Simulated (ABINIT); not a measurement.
# CaS (Oldhamite): G0W0 in ABINIT against the screening cutoff in the self-energy

Aim: move the screening cutoff in the self-energy of a G0W0 run on CaS (Oldhamite) over a wide range.

Program: ABINIT 10.8.3. Level of theory: LDA and many-body steps on it, plane waves. Results are calculated unless marked as measured.

The database entry behind the starting cell differs from later determinations by our own check (0.1 to 0.3 % short, probably kX units), so it need not match the best structure at ambient conditions.

**1. Set-up**

It takes space group Fm-3m (No. 225, cubic). Conventional cell: a = 5.686 Å, b = 5.686 Å, c = 5.686 Å, α = 90.00°, β = 90.00°, γ = 90.00°. Nearest to Ca lie 6 S at 2.84 Å. Nearest to S lie 6 Ca at 2.84 Å. Farther neighbours and most contacts between anions are not listed.

The cell and positions come from the Crystallography Open Database and are kept as given unless a step says otherwise.

**2. Screening, 4×4×4 mesh, 112 bands, screening to 176.9 eV**

This step: ABINIT 10.8.3; RPA screening on LDA, plane waves, norm-conserving pseudopotentials.

The RPA dielectric matrix is built and inverted for each q.

Input file run.abi:

```
acell 3*1.0 Angstrom
rprim 
  -0.000000000000 2.843000000000 2.843000000000
  2.843000000000 -0.000000000000 2.843000000000
  2.843000000000 2.843000000000 -0.000000000000
ntypat 2
znucl 20 16
natom 2
typat 1 2
xred 
  0.000000000000 0.000000000000 0.000000000000
  0.500000000000 0.500000000000 0.500000000000
pp_dirpath "pseudos"
pseudos "Ca.upf, S.upf"
ecut 30
ngkpt 4 4 4
nshiftk 1
shiftk 0 0 0
kptopt 1
chksymbreak 0
istwfk *1
occopt 1
irdwfk 1
optdriver 3
nband 112
ecuteps 6.5
inclvkb 2
awtr 1
symchi 1
indata_prefix "in"
outdata_prefix "out"
tmpdata_prefix "tmp"
```

Command:

```bash
> OMP_NUM_THREADS=1 mpirun -n 4 abinit run.abi > log
```

The log of the run:

```text
.Version 10.8.3 of ABINIT. v10.8.2 released Aug 2026.

 Symmetries : space group Fm -3 m (#225); Bravais cF (face-center cubic)
[... echo of the input left out ...]
== DATASET  1 ==================================================================
-   mpi_nproc: 4, omp_nthreads: 1 (-1 if OMP is not activated)

--- !DatasetInfo
iteration_state: {dtset: 1, }
dimensions: {natom: 2, nkpt: 8, mband: 112, nsppol: 1, nspinor: 1, nspden: 1, mpw: 2468, }
cutoff_energies: {ecut:  30.0, pawecutdg:  -1.0, }
electrons: {nelect:   1.60000000E+01, charge:   0.00000000E+00, occopt:   1.00000000E+00, tsmear:   1.00000000E-02, }

 SCREENING: Calculation of the susceptibility and dielectric matrices

 Based on a program developped by R.W. Godby, V. Olevano, G. Onida, and L. Reining.
 Incorporated in ABINIT by V. Olevano, G.-M. Rignanese, and M. Torrent.
.Using double precision arithmetic ; gwpc =  8

[... cell and pseudopotentials left out ...]
--------------------------------------------------------------------------------

 ==== K-mesh for the wavefunctions ====
 Number of points in the irreducible wedge :     8
[... list of points left out ...]
 Together with 48 symmetry operations and time-reversal symmetry
 yields    64 points in the full Brillouin Zone.

 ==== Q-mesh for the screening function ====
 Number of points in the irreducible wedge :     8
[... list of points left out ...]
 Together with 48 symmetry operations and time-reversal symmetry
 yields    64 points in the full Brillouin Zone.

 setmesh: FFT mesh size selected  =    27x   27x   27
          total number of points  =        19683

 vcoul_init : cutoff-mode = AUXILIARY_FUNCTION
 q-points for optical limit:   1
     1)      0.000010    0.000020    0.000030

- screening: taking advantage of time-reversal symmetry
- Maximum band index for partially occupied states nbvw = 8
- Remaining bands to be divided among processors   nbcw = 104
- Number of bands treated by each node ~26

 Number of electrons calculated from density =   16.0000; Expected =   16.0000
 average of density, n =  0.051590
 r_s =    1.6664
 omega_plasma =   21.9097 [eV]

 calculating chi0 at frequencies [eV] :
  1    0.000000E+00    0.000000E+00
  2    0.000000E+00    2.190973E+01

--------------------------------------------------------------------------------
  q-point number  1        q = ( 0.000000, 0.000000, 0.000000) [r.l.u.]
--------------------------------------------------------------------------------
[... chi0 elements left out ...]
 For q-point:  0.000010 0.000020 0.000030
  dielectric constant =   5.4433
  dielectric constant without local fields =   6.3438

  Average fulfillment of the sum rule on Im[epsilon] for q-point    1 :     74.31  [%]
[... wings left out ...]
  q-point number  2        q = ( 0.250000, 0.000000, 0.000000) [r.l.u.]
--------------------------------------------------------------------------------
[... chi0 elements left out ...]
  Average fulfillment of the sum rule on Im[epsilon] for q-point    2 :     80.22  [%]

 [... 6 further q-points ...]
```

Elapsed: 66 s, on 4 MPI ranks of Arm Neoverse N1, shared host; peak memory 0.69 GiB.

This step gave:

```yaml
eps_infinity_with_local_fields_on_this_mesh_along_the_program_s_q_direction: 5.443
the_same_without_local_fields: 6.344
plasma_frequency: 21.91 eV
plane_waves_in_the_screening_matrix: 259
```

Local fields lower ε∞ by 14 %. On a Γ-centred mesh this coarse the value itself is usually too large, while a short band sum pulls it down.

**3. 0.7 Ha**

This step: G0W0 on LDA, plane waves, norm-conserving pseudopotentials.

run.abi, as its differences from that of step 2:

```diff
@@ -23,8 +23,17 @@
 irdwfk 1
-optdriver 3
+optdriver 4
 nband 112
-ecuteps 6.5
-inclvkb 2
-awtr 1
-symchi 1
+gwcalctyp 0
+ecutsigx 30
+symsigma 1
+nkptgw 2
+kptgw 
+  0.0000000000 0.0000000000 0.0000000000
+  0.5000000000 0.5000000000 0.0000000000
+bdgw 
+  6 12
+  7 10
+ecuteps 0.7
+irdscr 1
+ppmodel 1
 indata_prefix "in"
```

The log of the run:

```text
.Version 10.8.3 of ABINIT. v10.8.2 released Aug 2026.

 Symmetries : space group Fm -3 m (#225); Bravais cF (face-center cubic)
[... echo of the input left out ...]
== DATASET  1 ==================================================================
-   mpi_nproc: 4, omp_nthreads: 1 (-1 if OMP is not activated)

--- !DatasetInfo
iteration_state: {dtset: 1, }
dimensions: {natom: 2, nkpt: 8, mband: 112, nsppol: 1, nspinor: 1, nspden: 1, mpw: 2468, }
cutoff_energies: {ecut:  30.0, pawecutdg:  -1.0, }
electrons: {nelect:   1.60000000E+01, charge:   0.00000000E+00, occopt:   1.00000000E+00, tsmear:   1.00000000E-02, }

 SIGMA: Calculation of the GW corrections

 Based on a program developped by R.W. Godby, V. Olevano, G. Onida, and L. Reining.
 Incorporated in ABINIT by V. Olevano, G.-M. Rignanese, and M. Torrent.
.Using double precision arithmetic ; gwpc =  8

[... cell and pseudopotentials left out ...]
--------------------------------------------------------------------------------

 ==== K-mesh for the wavefunctions ====
 Number of points in the irreducible wedge :     8
[... list of points left out ...]
 Together with 48 symmetry operations and time-reversal symmetry
 yields    64 points in the full Brillouin Zone.

 ==== Q-mesh for screening function ====
 Number of points in the irreducible wedge :     8
[... list of points left out ...]
 Together with 48 symmetry operations and time-reversal symmetry
 yields    64 points in the full Brillouin Zone.

 vcoul_init : cutoff-mode = AUXILIARY_FUNCTION
 q-points for optical limit:   1
     1)      0.000010    0.000020    0.000030
 setmesh: FFT mesh size selected  =    40x   40x   40
          total number of points  =        64000

 Number of electrons calculated from density =   16.0000; Expected =   16.0000
 average of density, n =  0.051590
 r_s =    1.6664
 omega_plasma =   21.9097 [eV]

 === KS Band Gaps ===
  >>>> For spin  1
   Minimum direct gap =   2.9650 [eV], located at k-point      :   0.5000  0.5000  0.0000
   Fundamental gap    =   2.1409 [eV], Top of valence bands at :   0.0000  0.0000  0.0000
                                       Bottom of conduction at :   0.5000  0.5000  0.0000
 SIGMA fundamental parameters:
 PLASMON POLE MODEL  1
 number of plane-waves for SigmaX                 2421
 number of plane-waves for SigmaC and W             15
 number of plane-waves for wavefunctions          2421
 number of bands                                   112
 number of independent spin polarizations            1
 number of spinorial components                      1
 number of k-points in IBZ                           8
 number of q-points in IBZ                           8
 number of symmetry operations                      48
 number of k-points in BZ                           64
 number of q-points in BZ                           64
 number of frequencies for dSigma/dE                 9
 frequency step for dSigma/dE [eV]                0.25
 number of omega for Sigma on real axis              0
 max omega for Sigma on real axis  [eV]           0.00
 zcut for avoiding poles [eV]                     0.10

 EPSILON^-1 parameters (SCR file):
 dimension of the eps^-1 matrix on file            259
 dimension of the eps^-1 matrix used                15
 number of plane-waves for wavefunctions          2421
 number of bands                                   112
 number of q-points in IBZ                           8
 number of frequencies                               2
 number of real frequencies                          1
 number of imag frequencies                          1

 matrix elements of self-energy operator (all in [eV])

 Perturbative Calculation

--- !SelfEnergy_ee
iteration_state: {dtset: 1, }
kpoint     : [   0.000,    0.000,    0.000, ]
spin       : 1
KS_gap     :    3.902
QP_gap     :    5.207
Delta_QP_KS:    1.305
data: !SigmaeeData |
     Band     E0 <VxcDFT>   SigX SigC(E0)      Z dSigC/dE  Sig(E)    E-E0       E
        6   4.004 -13.024 -16.098   2.384   0.807  -0.238 -13.582  -0.558   3.446
        7   4.004 -13.024 -16.098   2.384   0.807  -0.238 -13.582  -0.558   3.446
        8   4.004 -13.024 -16.098   2.384   0.807  -0.238 -13.582  -0.558   3.446
        9   7.906  -9.868  -5.092  -3.870   0.824  -0.213  -9.121   0.747   8.653
       10   7.968 -12.379  -6.169  -4.122   0.816  -0.226 -10.675   1.705   9.672
       11   7.968 -12.379  -6.169  -4.122   0.816  -0.226 -10.675   1.705   9.672
       12   7.968 -12.379  -6.169  -4.122   0.816  -0.226 -10.675   1.705   9.672

--- !SelfEnergy_ee
iteration_state: {dtset: 1, }
kpoint     : [   0.500,    0.500,    0.000, ]
spin       : 1
KS_gap     :    2.965
QP_gap     :    4.825
Delta_QP_KS:    1.860
data: !SigmaeeData |
     Band     E0 <VxcDFT>   SigX SigC(E0)      Z dSigC/dE  Sig(E)    E-E0       E
        7   3.180 -12.597 -15.985   2.552   0.803  -0.245 -13.268  -0.671   2.508
        8   3.180 -12.597 -15.985   2.552   0.803  -0.245 -13.268  -0.671   2.508
        9   6.144 -10.499  -5.428  -3.626   0.823  -0.215  -9.310   1.189   7.334
       10   9.468 -15.088  -8.111  -4.136   0.814  -0.229 -12.777   2.311  11.779

== END DATASET(S) ==============================================================
================================================================================

 -outvars: echo values of variables after computation  --------
           etotal      0.0000000000E+00
            nband         112
             nkpt           8
          spgroup         225
 [... the other variables as echoed above ...]

 Calculation completed.
```

Elapsed: 5.1 s, on 4 MPI ranks; peak memory 0.42 GiB; 19 s of CPU time.

This step gave:

| Item | Value |
| --- | --- |
| G0W0 gap on the points computed | 3.888 eV |
| starting gap on the mesh | 2.141 eV |
| k of the valence top | 0, 0, 0 |
| k of the conduction bottom | 0.5, 0.5, 0 |
| Z at the valence top | 0.807 |
| Z at the conduction bottom | 0.823 |
| least direct G0W0 gap on the computed points | 4.826 eV |

**4. 1.3 Ha**

run.abi, as its differences from that of step 3:

```diff
@@ -35,3 +35,3 @@
   7 10
-ecuteps 0.7
+ecuteps 1.3
 irdscr 1
```

The log of the run:

```text
.Version 10.8.3 of ABINIT. v10.8.2 released Aug 2026.

 Symmetries : space group Fm -3 m (#225); Bravais cF (face-center cubic)
[... echo of the input left out ...]
== DATASET  1 ==================================================================
-   mpi_nproc: 4, omp_nthreads: 1 (-1 if OMP is not activated)

--- !DatasetInfo
iteration_state: {dtset: 1, }
dimensions: {natom: 2, nkpt: 8, mband: 112, nsppol: 1, nspinor: 1, nspden: 1, mpw: 2468, }
cutoff_energies: {ecut:  30.0, pawecutdg:  -1.0, }
electrons: {nelect:   1.60000000E+01, charge:   0.00000000E+00, occopt:   1.00000000E+00, tsmear:   1.00000000E-02, }

 SIGMA: Calculation of the GW corrections

 Based on a program developped by R.W. Godby, V. Olevano, G. Onida, and L. Reining.
 Incorporated in ABINIT by V. Olevano, G.-M. Rignanese, and M. Torrent.
.Using double precision arithmetic ; gwpc =  8

[... cell and pseudopotentials left out ...]
--------------------------------------------------------------------------------

 ==== K-mesh for the wavefunctions ====
 Number of points in the irreducible wedge :     8
[... list of points left out ...]
 Together with 48 symmetry operations and time-reversal symmetry
 yields    64 points in the full Brillouin Zone.

 ==== Q-mesh for screening function ====
 Number of points in the irreducible wedge :     8
[... list of points left out ...]
 Together with 48 symmetry operations and time-reversal symmetry
 yields    64 points in the full Brillouin Zone.

 vcoul_init : cutoff-mode = AUXILIARY_FUNCTION
 q-points for optical limit:   1
     1)      0.000010    0.000020    0.000030
 setmesh: FFT mesh size selected  =    40x   40x   40
          total number of points  =        64000

 Number of electrons calculated from density =   16.0000; Expected =   16.0000
[...]
number of omega for Sigma on real axis              0
 max omega for Sigma on real axis  [eV]           0.00
 zcut for avoiding poles [eV]                     0.10

 EPSILON^-1 parameters (SCR file):
 dimension of the eps^-1 matrix on file            259
 dimension of the eps^-1 matrix used                15
 number of plane-waves for wavefunctions          2421
 number of bands                                   112
 number of q-points in IBZ                           8
 number of frequencies                               2
 number of real frequencies                          1
 number of imag frequencies                          1

 matrix elements of self-energy operator (all in [eV])

 Perturbative Calculation

--- !SelfEnergy_ee
iteration_state: {dtset: 1, }
kpoint     : [   0.000,    0.000,    0.000, ]
spin       : 1
KS_gap     :    3.902
QP_gap     :    5.207
Delta_QP_KS:    1.305
data: !SigmaeeData |
     Band     E0 <VxcDFT>   SigX SigC(E0)      Z dSigC/dE  Sig(E)    E-E0       E
        6   4.004 -13.024 -16.098   2.384   0.807  -0.238 -13.582  -0.558   3.446
        7   4.004 -13.024 -16.098   2.384   0.807  -0.238 -13.582  -0.558   3.446
        8   4.004 -13.024 -16.098   2.384   0.807  -0.238 -13.582  -0.558   3.446
[...]
--- !SelfEnergy_ee
iteration_state: {dtset: 1, }
kpoint     : [   0.500,    0.500,    0.000, ]
spin       : 1
KS_gap     :    2.965
QP_gap     :    4.825
Delta_QP_KS:    1.860
data: !SigmaeeData |
     Band     E0 <VxcDFT>   SigX SigC(E0)      Z dSigC/dE  Sig(E)    E-E0       E
[...]
9   6.144 -10.499  -5.428  -3.626   0.823  -0.215  -9.310   1.189   7.334
       10   9.468 -15.088  -8.111  -4.136   0.814  -0.229 -12.777   2.311  11.779

== END DATASET(S) ==============================================================
================================================================================

 -outvars: echo values of variables after computation  --------
           etotal      0.0000000000E+00
            nband         112
             nkpt           8
          spgroup         225
 [... the other variables as echoed above ...]

 Calculation completed.
```

Run time: 5.1 s. Hardware: 4 MPI ranks; peak memory 0.43 GiB.

This step gave:

| Property | Result |
| --- | --- |
| G0W0 gap on the points computed | 3.888 eV |
| starting gap on the mesh | 2.141 eV |
| k of the valence top | 0, 0, 0 |
| k of the conduction bottom | 0.5, 0.5, 0 |
| Z at the valence top | 0.807 |
| Z at the conduction bottom | 0.823 |
| least direct G0W0 gap on the computed points | 4.826 eV |

**5. 2.3 Ha**

The self-energy is evaluated for the states that the input lists, and the levels follow from it, in one-shot runs by the linearised quasiparticle equation.

run.abi, as its differences from that of step 4:

```diff
@@ -35,3 +35,3 @@
   7 10
-ecuteps 1.3
+ecuteps 2.3
 irdscr 1
```

The log of the run:

```text
.Version 10.8.3 of ABINIT. v10.8.2 released Aug 2026.

 Symmetries : space group Fm -3 m (#225); Bravais cF (face-center cubic)
[... echo of the input left out ...]
== DATASET  1 ==================================================================
-   mpi_nproc: 4, omp_nthreads: 1 (-1 if OMP is not activated)

--- !DatasetInfo
iteration_state: {dtset: 1, }
dimensions: {natom: 2, nkpt: 8, mband: 112, nsppol: 1, nspinor: 1, nspden: 1, mpw: 2468, }
cutoff_energies: {ecut:  30.0, pawecutdg:  -1.0, }
[...]
Band     E0 <VxcDFT>   SigX SigC(E0)      Z dSigC/dE  Sig(E)    E-E0       E
[...]
9   6.144 -10.499  -5.428  -3.837   0.818  -0.223  -9.490   1.009   7.153
       10   9.468 -15.088  -8.111  -4.545   0.805  -0.242 -13.130   1.958  11.426

== END DATASET(S) ==============================================================
================================================================================

 -outvars: echo values of variables after computation  --------
           etotal      0.0000000000E+00
            nband         112
             nkpt           8
          spgroup         225
 [... the other variables as echoed above ...]

 Calculation completed.
```

Wall time 5.9 s (4 MPI ranks); peak memory 0.42 GiB; 23 s of CPU time.

This step gave:

| Quantity | Value |
| --- | --- |
| G0W0 gap on the points computed | 4.000 eV |
| starting gap on the mesh | 2.141 eV |
| k of the valence top | 0, 0, 0 |
| k of the conduction bottom | 0.5, 0.5, 0 |
| least direct G0W0 gap on the computed points | 4.899 eV |

The gap on the mesh goes from 2.14 eV to 4.00 eV, a correction of +1.86 eV.

(Part 1 of 2 ends here.)

[Paths, hosts, dates, memory and timing lines, banners, echoed tables and standing remarks are left out of the program output.]

[Logs are printed without paths, hosts, clocks, repeated set-up lines and the standing remarks that a program may print on its own settings, such as how far it seeks lower states.]

[Runs of the session that timed out or met a known fault of the program may be left out.]

[Hosts, paths, dates, database ids (printed as entryN), source tags and the programs' standing remarks are cut or masked in the printed files.]

[G0W0 gaps are taken among the corrected bands and points alone; a level outside them can change the order at an edge.]

[Where the unnamed code stands beside ABINIT at settings called matched, ABINIT's density can come from a denser mesh and the files from another edition; pairs whose starting gaps differed by over 0.03 eV were left out, so agreement reads better than it is.]
